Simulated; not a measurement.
# GaN (F-43m): Ga_i (4-fold void), q = +2, part 2 of 2

Aim: the structure, spin and electronic states of Ga_i (4-fold void) in GaN (F-43m) with charge +2. The model is a cell of 54 host atoms with 1 Ga put in.

Plane-wave PAW DFT, r2SCAN and HSE06; relaxation and single points of a defect supercell at fixed charge in a uniform background.

So far. Step 3 (Levels and charges at this geometry): The largest moments in the atoms' spheres: N18 0.05, N6 0.05, N36 0.05, N14 0.05, Ga55 0.02, N12 0.02 μB.

## (4) Single point on the relaxed structure, HSE06

Level of this step: plane-wave PAW DFT, HSE06; single point of a supercell at fixed charge in a uniform background; PAW set soft_1.

Exact exchange opens the gap and lessens the self-interaction that spreads bound carriers; this run is a single point, since a relaxation would cost many times more. This run also reports how far each state near the gap is spread, and the spin density at the nuclei.

The input, qp2_M1.hybm/input.yaml:

```yaml
crystal:
  checkpoint: "../qp2_M1.relax.run"
  host: checkpoint
total_charge: 2
basis:
  ecutwfc: 420
  xc_grid: 2
hamiltonian:
  xc: hse06
  pseudopotentials: { kind: paw, paw: { folder: soft_1 } }
kpoints:
  mp_grid: { grid: [2, 2, 2], shift: [0.5, 0.5, 0.5] }
magnetization:
  spin_polarized: true
  initial_magnetization: 1
  spin_locking: { lock_magnetization: hard }
scf:
  occupations: { method: fixed }
  max_iter: 60
output:
  forces: true
  charged_corrections:
    epsilon: 6.0
    static_epsilon: 10.56
    defect_position: [0.166667, 0.833333, 0.833333]
  eigenvalues: true
  eigenstates: { localisation: true }
  efg: {}
checkpoint:
  write: "../qp2_M1.hybm.run"
  compress: false
  write_wavefunctions: false
  write_every: 100000
```

Command:

```bash
$ dft run input.yaml --threads 32 --pin off --max-ram 84787MiB --backend cuda --events-out ev --progress --plain --runs-dir out --max-vram 78GiB
```

Numbers of over 12 decimals in the logs are rounded to 6 here.

Output:

```text
[...]
davidson cushion auto → on  (no smearing: the cushion is to keep the highest requested band from converging to the state above it; pin scf.eigensolver.cushion to override)
[...]
Crystal: 55 atoms, lattice volume = 614.353 Å³
Basis set: ecut = 420 eV, 12039 PW (Γ), exchange–correlation on 128×128×128 points (8 copies of the dense FFT grid, shifted against one another)
Bands: 304, of which v1, the nominal top of the filled ones, is band 249 counted from 1 (248 counted from 0)
Symmetry: 1 space group operations
[...]
k-points: 4 of 8 (time reversal used)
[...]
Starting moments: Σ|m| = 1 μB on 55 of 55 sites
[...]
iter 1 solved again at ethr=1.54e-2 eV; its pass at ethr=1.00e-1 eV (dr2=7.64e1 eV) is discarded
[...]
Per-site moments (μB) at R_I (Å): [(0.00222193, 0.772145), (0.012076, 0.772145), (0.000864265, 0.798703), [... 6 left out ...]
Free energy (F): -116345.803302 eV
Frozen-core exchange: fock
[...]
Internal energy: -116345.803302 eV  (E = F + TS)
E sigma→0 (E₀):  -116345.803302 eV
Fermi energy:    12.978730 (↑ 13.263184, ↓ 9.158295) eV
[...]
--- Forces (eV/Å), atoms counted from 1 ---
  atom   1  Ga    -0.00952171     0.00728380    -0.00411696
  atom   2  N      0.00981550    -0.02367752    -0.02359607
  [... 2 atoms left out ...]
  atom   5  Ga    -0.01395349     0.01452274    -0.00441911
  atom   6  N     -0.04286467     0.05439213    -0.03749579
  [... 49 more lines of this table ...]
  max |Σ_I F_I| component: 3.49e-5 eV/Å
[...]
atom   1  Ga V_zz =   -12.837555   η = 0.6784   by run symmetry: allowed
[...]
E_corr1          = +1.630788  (monopole, q²α_M/2εL)
[...]
--- Band table (eV; the first three rows and the last of 8) ---
[...]
[key lines of the parts left out:]
Magnetization: 1.0000 μB (249.0000 up, 248.0000 down)
```

Elapsed: 39 s, on 1 × NVIDIA GB200 with 32 threads of Arm Neoverse V2, shared host; peak memory 4.3 GiB.

Under HSE06 at a 2×2×2 shifted mesh the largest force component on this structure is 0.05 eV/Å.

The largest moments in the atoms' spheres: N18 0.05, N6 0.05, N36 0.05, N14 0.05, Ga55 0.02, N12 0.02 μB.

Contact couplings A = (2/3) μ0 ge μB gN μN ρs / (2S h), for each element's most abundant magnetic isotope:

```
atom  isotope  distance from the centre (Å)  contact spin density (e/Å³)  A (MHz)
Ga55     69Ga                          0.00                         6.46   1029.3
Ga17     69Ga                          3.94                         2.22    354.1
Ga11     69Ga                          3.94                         1.91    303.8
Ga53     69Ga                          3.94                         1.90    303.5
Ga15     69Ga                          3.93                         1.89    301.4
```

From the caveats of place-levels on the HSE06 run of this state at a 2×2×2 shifted mesh, each cut to its opening words:

- charge +2 (1 μB): how wide its charge is, is not read beside other atoms or cores, and a band state would take no correction
- charge +2 (1 μB): its alignment with the host at atomic sites is doubtful: the mean over the far sites moves by -0.0718 eV from their farther parts to their nearer, more than [...]
- charge +2 (1 μB): flagged: stability check not made

## (5) Results

```
charge                                                                 : +2
total moment                                                           : 1.00 μB, locked in the input
energy gained in the first finished relaxation of this state as set up : 4.63 eV, from the start as set up
largest displacement from the places given at the start (r2SCAN)       : 0.23 Å
neighbours of Ga55 (r2SCAN)                                            : N 1.93, N 1.93, N 1.93, N 1.93, Ga 2.47, Ga 2.47, Ga 2.48, Ga 2.48, Ga 2.48, Ga 2.48 Å
correction by place-levels, image charge and alignment (HSE06)         : 1.70 eV
states at the filling edge (r2SCAN, 2×2×2 shifted mesh)                : highest filled above lowest empty
largest moment in an atom's sphere (r2SCAN, 2×2×2 shifted mesh)        : 0.05 μB on N18, 1.9 Å from the centre; 3 others come within a tenth of that
states at the filling edge (HSE06, 2×2×2 shifted mesh)                 : highest filled above lowest empty
largest moment in an atom's sphere (HSE06, 2×2×2 shifted mesh)         : 0.05 μB on N18, 1.9 Å from the centre; 3 others come within a tenth of that
```

What this shows: At charge +2 the cell relaxes by 4.63 eV from its start (a figure that depends in part on that start) in its first finished relaxation; after the last one (r2SCAN) atoms stand up to 0.23 Å from the places given at the start. place-levels (HSE06) holds charge +2 at 1 μB, and puts (+3/+2) at 2.93 eV and (+2/+1) at 3.18 eV (with band filling) (no change of the lowest state) above the valence top, with a gap of 3.00 eV. The energy fell by 4.631 eV from the randomly displaced start; against the sites as typed, Ga31 ends farthest off, by 0.23 Å, once the mean shift is taken out. Under r2SCAN at a 2×2×2 shifted mesh, the highest filled level lies above the lowest empty one, over k-points or spin channels, which fixed occupations don't describe. Under r2SCAN at a 2×2×2 shifted mesh, the place-levels run that reads this state adds a band-filling term of -0.01 eV, which it does where it finds carriers beyond a band edge of the host. Under r2SCAN the spin or a carrier reads as spread out; as far as it is, those hyperfine couplings shrink as the cell grows and aren't those of a centre alone. Under HSE06 at a 2×2×2 shifted mesh, the highest filled level lies above the lowest empty one, over k-points or spin channels, which fixed occupations don't describe. Keep in mind (r2SCAN results): r2SCAN makes the gap too small and tends to spread out bound carriers.

[Logs are printed without paths, hosts, clocks, repeated set-up lines and the standing remarks that a program may print on its own settings, such as how far it seeks lower states.]

[Hosts, paths, dates, database ids (printed as entryN), source tags and the programs' standing remarks are cut or masked in the printed files.]

[A defect's name tells the site on which it was built; relaxed atoms can leave that site.]

[For some hosts the program warned that the k-mesh of the response run may be too coarse for force constants and the static dielectric constant; such warnings are not shown here.]
